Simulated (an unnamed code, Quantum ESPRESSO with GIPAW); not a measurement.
# K2SO3: NMR parameters from first principles

Wanted: NMR shieldings and quadrupolar couplings for each site of K2SO3.

Main program and level: Quantum ESPRESSO with GIPAW 8.0dev (patched build); DFT, PBE, plane-wave PAW (pslibrary 1.0.0 recipes), scalar-relativistic, GIPAW; a patched development version of the program.

## (1) Starting point

The structure is trigonal, space group P-3m1 (No. 164). The conventional cell has a = 6.036 Å, b = 6.036 Å, c = 7.117 Å, α = 90.00°, β = 90.00°, γ = 120.00°. Nearest to K lie 6 O at 2.81 Å. Nearest to K lie 6 O at 2.65 Å. Nearest to K lie 9 O at 3.06 to 3.24 Å. S has 3 O at 1.54 Å nearest. Nearest to O lie 1 S at 1.54 Å and 5 K at 2.65 to 3.24 Å. Farther neighbours and most contacts between anions are not listed.

The cell is a computed entry of the Materials Project; it need not be the form that is stable at ambient conditions.

## (2) Self-consistent run

GIPAW is a response on top of the ground state, so the wavefunctions come first. Their errors pass straight into the induced current, hence the tight threshold. No empty states are asked for: the response is solved without them. The mesh has a spacing of 0.45 Å⁻¹ at most. The PAW files were made with ld1.x from the pslibrary 1.0.0 recipes, with GIPAW reconstruction switched on.

scf.in

```
&control
  calculation = 'scf'
  prefix = 'x'
  outdir = './tmp/'
  pseudo_dir = './'
/
&system
  ibrav = 0
  nat = 12
  ntyp = 3
  ecutwfc = 55
  ecutrho = 330
  nbnd = 42
/
&electrons
  conv_thr = 1.0d-10
  mixing_beta = 0.7
  electron_maxstep = 100
/
ATOMIC_SPECIES
  K 39.098 K.pbe-spn-kjpaw_psl.1.0.0-gipaw.UPF
  S 32.060 S.pbe-n-kjpaw_psl.1.0.0-gipaw.UPF
  O 15.999 O.pbe-n-kjpaw_psl.1.0.0-gipaw.UPF
CELL_PARAMETERS angstrom
  6.03599834 0.00000000 0.00000000
  -3.01799917 5.22732790 0.00000000
  0.00000000 0.00000000 7.11659100
ATOMIC_POSITIONS crystal
  K 0.00000000 0.00000000 0.00000000
  K 0.00000000 0.00000000 0.50000000
  K 0.66666667 0.33333333 0.32265400
  K 0.33333333 0.66666667 0.67734600
  S 0.66666667 0.33333333 0.81870900
  S 0.33333333 0.66666667 0.18129100
  O 0.19787017 0.80212983 0.26774500
  O 0.60425967 0.80212983 0.26774500
  O 0.19787017 0.39574033 0.26774500
  O 0.80212983 0.60425967 0.73225500
  O 0.80212983 0.19787017 0.73225500
  O 0.39574033 0.19787017 0.73225500
K_POINTS automatic
  3 3 2 0 0 0
```

Run with:

```bash
$ mpirun -np 4 pw.x -nk 4 -in scf.in > scf.out
```

The program printed:

```text
using ibrav=0 with symmetry is DISCOURAGED, use correct ibrav instead

     bravais-lattice index     =            0
     lattice parameter (alat)  =      11.4064  a.u.
     unit-cell volume          =    1515.2960 (a.u.)^3
     number of atoms/cell      =           12
     number of atomic types    =            3
     number of electrons       =        84.00
     number of Kohn-Sham states=           42
     kinetic-energy cutoff     =      55.0000  Ry
     charge density cutoff     =     330.0000  Ry
     scf convergence threshold =      1.0E-10
     mixing beta               =       0.7000
     number of iterations used =            8  plain     mixing
     Exchange-correlation= SLA-PW-PBX-PBC
                           (   1   4   3   4   0   0   0)
[...]
K                 9.00    39.09800     K ( 1.00)
     S                 6.00    32.06000     S ( 1.00)
     O                 6.00    15.99900     O ( 1.00)

     12 Sym. Ops., with inversion, found
[...]
number of k points=     6
[...]
Dense  grid:   153137 G-vectors     FFT dimensions: (  72,  72,  80)

     Smooth grid:    83451 G-vectors     FFT dimensions: (  54,  54,  64)

     Check: negative core charge=   -0.000003

     Initial potential from superposition of free atoms

     starting charge      83.9246, renormalised to      84.0000
     Starting wfcs are   64 randomized atomic wfcs

     Self-consistent Calculation

     iteration #  1     ecut=    55.00 Ry     beta= 0.70
     Davidson diagonalization with overlap
     ethr =  1.00E-02,  avg # of iterations =  2.0

     total energy              =    -832.49861142 Ry
     estimated scf accuracy    <       3.81529323 Ry

     iteration #  2     ecut=    55.00 Ry     beta= 0.70
     Davidson diagonalization with overlap
     ethr =  4.54E-03,  avg # of iterations =  8.0

     total energy              =    -834.12265945 Ry
     estimated scf accuracy    <       7.39359543 Ry

     iteration #  3     ecut=    55.00 Ry     beta= 0.70
     Davidson diagonalization with overlap
     ethr =  4.54E-03,  avg # of iterations =  2.7

     total energy              =    -833.85284605 Ry
     estimated scf accuracy    <       1.80011585 Ry

[...]
total energy              =    -835.24708935 Ry
[...]
iteration # 30     ecut=    55.00 Ry     beta= 0.70
     Davidson diagonalization with overlap
     ethr =  2.79E-13,  avg # of iterations = 11.3

     total energy              =    -835.24708935 Ry
     estimated scf accuracy    <          3.6E-09 Ry

     iteration # 31     ecut=    55.00 Ry     beta= 0.70
     Davidson diagonalization with overlap
     ethr =  2.79E-13,  avg # of iterations =  9.3

     End of self-consistent calculation
     [one-electron energies left out]

!    total energy              =    -835.24708936 Ry
     total all-electron energy =     -7317.485493 Ry
     estimated scf accuracy    <          1.0E-11 Ry

     The total energy is the sum of the following terms:
     one-electron contribution =    -193.71840068 Ry
     hartree contribution      =     137.18056891 Ry
     xc contribution           =    -100.78685182 Ry
     ewald contribution        =    -306.55982436 Ry
     one-center paw contrib.   =    -371.36258140 Ry

     convergence has been achieved in  31 iterations
[...]
JOB DONE.
```

It took 2.2 min on 4 MPI ranks of Arm Neoverse V1, shared host; peak memory 1.3 GiB.

It converged in 31 cycles to an estimated accuracy of 1e-11 Ry, on 6 irreducible k-points.

## (3) Magnetic response

The job finds the current that a weak uniform field induces (applied as a long wave, q_gipaw) and the field that this current makes at each nucleus. On atoms with p or d valence electrons much of the paramagnetic part arises close to the nucleus, where the PAW partial waves rebuild the true states. pawproj makes the reconstruction use the PAW data sets' own projectors.

nmr.in

```
&inputgipaw
  job = 'nmr'
  prefix = 'x'
  tmp_dir = './tmp/'
  restart_mode = 'from_scratch'
  verbosity = 'low'
  q_gipaw = 0.01
  spline_ps = .true.
  conv_threshold = 1.0d-14
  use_nmr_macroscopic_shape = .true.
  pawproj(1) = .true.
  pawproj(2) = .true.
  pawproj(3) = .true.
/
```

Run with:

```bash
$ mpirun -np 4 gipaw.x -nk 2 -in nmr.in > nmr.out
```

The program printed:

```text
[banner, memory and clock lines left out]
[a note of our patched build left out]

     Parallelizing q-star over 1 images

     IMPORTANT: XC functional enforced from input :
     Exchange-correlation= PBE
                           (   1   4   3   4   0   0   0)
     Any further DFT definition will be discarded
     Please, verify this is what you really want

     Check: negative core charge=   -0.000003
[...]
projs nearly linearly dependent: l=0  n1,n2= 1, 2  s=  0.99585241
[...]
WARNING: some symmetry operations do not permute x, y and z, so the susceptibility and the shape term are
     wrong: all shieldings move alike (in wurtzite BN nosym gave 13 and 6 ppm more at 3 and 6 points an axis).
     Run pw.x with nosym, and raise the mesh until the susceptibility stays

     alpha_pv=     57.9065 eV

     spline_ps is .false., expect some extrapolation errors

     q-space interpolation up to    66.00 Rydberg

     GIPAW job: nmr
     NMR macroscopic correction: yes
             0.6667          0.0000          0.0000
             0.0000          0.6667          0.0000
             0.0000          0.0000          0.6667
[...]
Computing the magnetic susceptibility     isolve=0    ethr=  0.1000E-13
     Starting from scratch
     k-point #    1 of     3      pool #  1    cpu time:       2.3
[...]
End of magnetic susceptibility calculation

     f-sum rule (1st term):
           -84.8664         -0.0000          0.0000
            -0.0000        -84.8664          0.0000
             0.0000          0.0000        -84.8113

     f-sum rule (2nd term):
            -1.5030         -0.0000          0.0000
            -0.0000         -1.5030         -0.0000
             0.0000         -0.0000         -1.5721

     f-sum rule (should be   -86.3569):
           -86.3693         -0.0000          0.0000
            -0.0000        -86.3693          0.0000
             0.0000         -0.0000        -86.3834

[... susceptibilities left out ...]
     Contributions to the NMR chemical shifts: -------------------------------

     Macroscopic shape contribution in ppm:                    7.14
             7.7387          0.0000         -0.0000
             0.0000          7.7387         -0.0000
            -0.0000          0.0000          5.9331

     Core contribution in ppm:

     Atom  1  K   pos: (  0.000000  0.000000  0.000000)  core sigma:        1193.41
     Atom  2  K   pos: (  0.000000  0.000000  0.589512)  core sigma:        1193.41
     Atom  3  K   pos: (  0.500000  0.288675  0.380417)  core sigma:        1193.41
     Atom  4  K   pos: ( -0.000000  0.577350  0.798608)  core sigma:        1193.41
     Atom  5  S   pos: (  0.500000  0.288675  0.965278)  core sigma:         979.79
     Atom  6  S   pos: ( -0.000000  0.577350  0.213747)  core sigma:         979.79
     Atom  7  O   pos: ( -0.203195  0.694665  0.315678)  core sigma:         271.07
     Atom  8  O   pos: (  0.203195  0.694665  0.315678)  core sigma:         271.07
     Atom  9  O   pos: (  0.000000  0.342721  0.315678)  core sigma:         271.07
     Atom 10  O   pos: (  0.500000  0.523304  0.863347)  core sigma:         271.07
     Atom 11  O   pos: (  0.703195  0.171361  0.863347)  core sigma:         271.07
     Atom 12  O   pos: (  0.296805  0.171361  0.863347)  core sigma:         271.07

     Bare contribution in ppm:

     Atom  1  K   pos: (  0.000000  0.000000  0.000000)  bare sigma:         120.08
[...]
Atom  2  K   pos: (  0.000000  0.000000  0.589512)  bare sigma:         118.67
[...]
Atom  3  K   pos: (  0.500000  0.288675  0.380417)  bare sigma:         123.66
[...]
Atom  4  K   pos: ( -0.000000  0.577350  0.798608)  bare sigma:         123.66
[...]
Atom  5  S   pos: (  0.500000  0.288675  0.965278)  bare sigma:         -60.21
[...]
Atom  6  S   pos: ( -0.000000  0.577350  0.213747)  bare sigma:         -60.21
[...]
Atom  7  O   pos: ( -0.203195  0.694665  0.315678)  bare sigma:          -0.05
[...]
Atom  8  O   pos: (  0.203195  0.694665  0.315678)  bare sigma:          -0.05
[...]
Atom  9  O   pos: (  0.000000  0.342721  0.315678)  bare sigma:          -0.05
[...]
Atom 10  O   pos: (  0.500000  0.523304  0.863347)  bare sigma:          -0.05
[...]
Atom 11  O   pos: (  0.703195  0.171361  0.863347)  bare sigma:          -0.05
[...]
Atom 12  O   pos: (  0.296805  0.171361  0.863347)  bare sigma:          -0.05
[...]
Diamagnetic contribution in ppm:

     Atom  1  K   pos: (  0.000000  0.000000  0.000000)  dia sigma:          -4.08
[...]
Atom  2  K   pos: (  0.000000  0.000000  0.589512)  dia sigma:          -4.07
[...]
Atom  3  K   pos: (  0.500000  0.288675  0.380417)  dia sigma:          -4.08
[...]
Atom  4  K   pos: ( -0.000000  0.577350  0.798608)  dia sigma:          -4.08
[...]
Atom  5  S   pos: (  0.500000  0.288675  0.965278)  dia sigma:          -5.41
[...]
Atom  3  K   pos: (  0.500000  0.288675  0.380417)  para sigma:        -217.24
[...]
Atom  4  K   pos: ( -0.000000  0.577350  0.798608)  para sigma:        -217.24
[...]
Atom  5  S   pos: (  0.500000  0.288675  0.965278)  para sigma:       -1001.97
[...]
Atom  6  S   pos: ( -0.000000  0.577350  0.213747)  para sigma:       -1001.97
[...]
Atom  7  O   pos: ( -0.203195  0.694665  0.315678)  para sigma:         -69.60
[...]
Atom  8  O   pos: (  0.203195  0.694665  0.315678)  para sigma:         -69.60
[...]
Atom  9  O   pos: (  0.000000  0.342721  0.315678)  para sigma:         -69.60
[...]
Atom 10  O   pos: (  0.500000  0.523304  0.863347)  para sigma:         -69.60
[...]
Atom 11  O   pos: (  0.703195  0.171361  0.863347)  para sigma:         -69.60
[...]
Atom 12  O   pos: (  0.296805  0.171361  0.863347)  para sigma:         -69.60
[...]
Paramagnetic US occ-occ contribution in ppm:

     Atom  1  K   pos: (  0.000000  0.000000  0.000000)  para_oo sigma:          -0.29
[...]
Atom  2  K   pos: (  0.000000  0.000000  0.589512)  para_oo sigma:          -1.05
[...]
Atom  3  K   pos: (  0.500000  0.288675  0.380417)  para_oo sigma:          -0.02
[...]
Atom  4  K   pos: ( -0.000000  0.577350  0.798608)  para_oo sigma:          -0.02
[...]
Atom  5  S   pos: (  0.500000  0.288675  0.965278)  para_oo sigma:          -2.32
[...]
Atom  6  S   pos: ( -0.000000  0.577350  0.213747)  para_oo sigma:          -2.32
[...]
Atom  7  O   pos: ( -0.203195  0.694665  0.315678)  para_oo sigma:          -1.78
[...]
Atom  8  O   pos: (  0.203195  0.694665  0.315678)  para_oo sigma:          -1.78
[...]
Atom  9  O   pos: (  0.000000  0.342721  0.315678)  para_oo sigma:          -1.78
[...]
Atom 10  O   pos: (  0.500000  0.523304  0.863347)  para_oo sigma:          -1.78
[...]
Atom 11  O   pos: (  0.703195  0.171361  0.863347)  para_oo sigma:          -1.78
[...]
Atom 12  O   pos: (  0.296805  0.171361  0.863347)  para_oo sigma:          -1.78
[...]
Paramagnetic US L_R Q_R contribution in ppm:

     Atom  1  K   pos: (  0.000000  0.000000  0.000000)  para_lq sigma:         108.73
[...]
Atom  2  K   pos: (  0.000000  0.000000  0.589512)  para_lq sigma:         108.08
[...]
Atom  3  K   pos: (  0.500000  0.288675  0.380417)  para_lq sigma:         110.01
[...]
Atom  4  K   pos: ( -0.000000  0.577350  0.798608)  para_lq sigma:         110.01
[...]
Atom  5  S   pos: (  0.500000  0.288675  0.965278)  para_lq sigma:          59.54
[...]
Atom  6  S   pos: ( -0.000000  0.577350  0.213747)  para_lq sigma:          59.54
[...]
Atom  7  O   pos: ( -0.203195  0.694665  0.315678)  para_lq sigma:        -212.69
[...]
Atom  8  O   pos: (  0.203195  0.694665  0.315678)  para_lq sigma:        -212.69
[...]
Atom  9  O   pos: (  0.000000  0.342721  0.315678)  para_lq sigma:        -212.69
[...]
Atom 10  O   pos: (  0.500000  0.523304  0.863347)  para_lq sigma:        -212.69
[...]
Atom 11  O   pos: (  0.703195  0.171361  0.863347)  para_lq sigma:        -212.69
[...]
Atom 12  O   pos: (  0.296805  0.171361  0.863347)  para_lq sigma:        -212.69
[...]
Total NMR chemical shifts in ppm: ---------------------------------------
     (adopting the Simpson convention for anisotropy and asymmetry)-----------

     Atom  1  K   pos: (  0.000000  0.000000  0.000000)  Total sigma:        1186.61
          1179.1252         -0.0000         -0.0000
            -0.0000       1179.1252         -0.0000
             0.0000         -0.0000       1201.5879

     K       1    anisotropy:     22.46    eta:    0.0000
[...]
Atom  2  K   pos: (  0.000000  0.000000  0.589512)  Total sigma:        1180.92
          1177.4184         -0.0000          0.0000
            -0.0000       1177.4184          0.0000
            -0.0000          0.0000       1187.9160

     K       2    anisotropy:     10.50    eta:    0.0000
[...]
Atom  3  K   pos: (  0.500000  0.288675  0.380417)  Total sigma:        1212.88
          1203.9497         -0.0000         -0.0000
            -0.0000       1203.9497          0.0000
            -0.0000          0.0000       1230.7471

     K       3    anisotropy:     26.80    eta:    0.0000
[...]
Atom  4  K   pos: ( -0.000000  0.577350  0.798608)  Total sigma:        1212.88
[... its tensor is left out ...]
     Atom  5  S   pos: (  0.500000  0.288675  0.965278)  Total sigma:         -23.44
           -29.2365         -0.0000         -0.0000
            -0.0000        -29.2365          0.0000
            -0.0000          0.0000        -11.8324

     S       5    anisotropy:     17.40    eta:    0.0000
[...]
Atom  6  S   pos: ( -0.000000  0.577350  0.213747)  Total sigma:         -23.44
[... its tensor is left out ...]
     Atom  7  O   pos: ( -0.203195  0.694665  0.315678)  Total sigma:          11.19
            19.8813          1.3820        -63.5005
             1.3820         21.4771         36.6620
           -90.4875         52.2430         -7.7759

     O       7    anisotropy:   -143.18    eta:    0.7678
[...]
Atom  8  O   pos: (  0.203195  0.694665  0.315678)  Total sigma:          11.19
[... its tensor is left out ...]
     Atom  9  O   pos: (  0.000000  0.342721  0.315678)  Total sigma:          11.19
[... its tensor is left out ...]
     Atom 10  O   pos: (  0.500000  0.523304  0.863347)  Total sigma:          11.19
[... its tensor is left out ...]
     Atom 11  O   pos: (  0.703195  0.171361  0.863347)  Total sigma:          11.19
[... its tensor is left out ...]
     Atom 12  O   pos: (  0.296805  0.171361  0.863347)  Total sigma:          11.19
[... its tensor is left out ...]
```

Wall time 13 min (4 MPI ranks); peak memory 1.1 GiB.

The f-sum rule is met to 0.026 of 86.4 (0.03 %). Converged shieldings require that this miss be small, but a small miss does not prove them. gipaw.x warns that with these symmetry operations the susceptibility and the shape term are unreliable; the other terms are not touched.

From the symmetric part of each tensor, with principal values σ11 ≤ σ22 ≤ σ33: σ_iso is their mean, the span is σ33 − σ11 and the skew 3(σ_iso − σ22)/span. (gipaw.x prints an anisotropy in another convention.)

| site | atom no. | atoms in cell | σ_iso (ppm) | span (ppm) | skew |
| --- | --- | --- | --- | --- | --- |
| K(1) | 1 | 1 | 1179.5 | 24.3 | 1.00 |
| K(2) | 2 | 1 | 1173.8 | 12.3 | 1.00 |
| K(3) | 3 | 2 | 1205.7 | 28.6 | 1.00 |
| S | 5 | 2 | -30.6 | 19.2 | 1.00 |
| O | 7 | 6 | 4.1 | 179.6 | -0.18 |

The printed totals hold a macroscopic shape term of 7.1 ppm, which is taken off the shieldings here and below (some reference lines add a sphere's term back, as they say). It is the term of a spherical sample, from the valence susceptibility, a rough estimate, since the susceptibility converges slowly and lacks part of the PAW terms, above all in hexagonal and trigonal cells. Differences within the crystal don't depend on it, but shieldings of different compounds can't be compared to better than a few ppm without it.

An axis of order three or more runs through K(1), K(2), K(3) and S, so two principal values coincide and the skew is ±1. In this run the largest span is that of O (site symmetry m), with principal values -91.0, 14.5 and 88.6 ppm.

How the isotropic values are made up (ppm). The core part is that of the free atom's core; bare is the current of the smooth valence states; the last two are what the PAW spheres add to the diamagnetic and the paramagnetic current:

| site | core | bare | reconstruction, dia | reconstruction, para |
| --- | --- | --- | --- | --- |
| K(1) | 1193.4 | 120.1 | -4.1 | -129.9 |
| K(2) | 1193.4 | 118.7 | -4.1 | -134.2 |
| K(3) | 1193.4 | 123.7 | -4.1 | -107.3 |
| S | 979.8 | -60.2 | -5.4 | -944.8 |
| O | 271.1 | 0.0 | 17.1 | -284.1 |

[end of part 1 of 2]

[Banner, clock, file and message-heading lines were taken out of the pw.x and gipaw.x logs.]

[Logs are printed without paths, hosts, clocks, repeated set-up lines and the standing remarks that a program may print on its own settings, such as how far it seeks lower states.]

[Hosts, paths, dates, database ids (printed as entryN), source tags and the programs' standing remarks are cut or masked in the printed files.]

[Where no reference line passes its bar on scatter, no shift is given, so a measured shift of this compound may stand uncompared.]
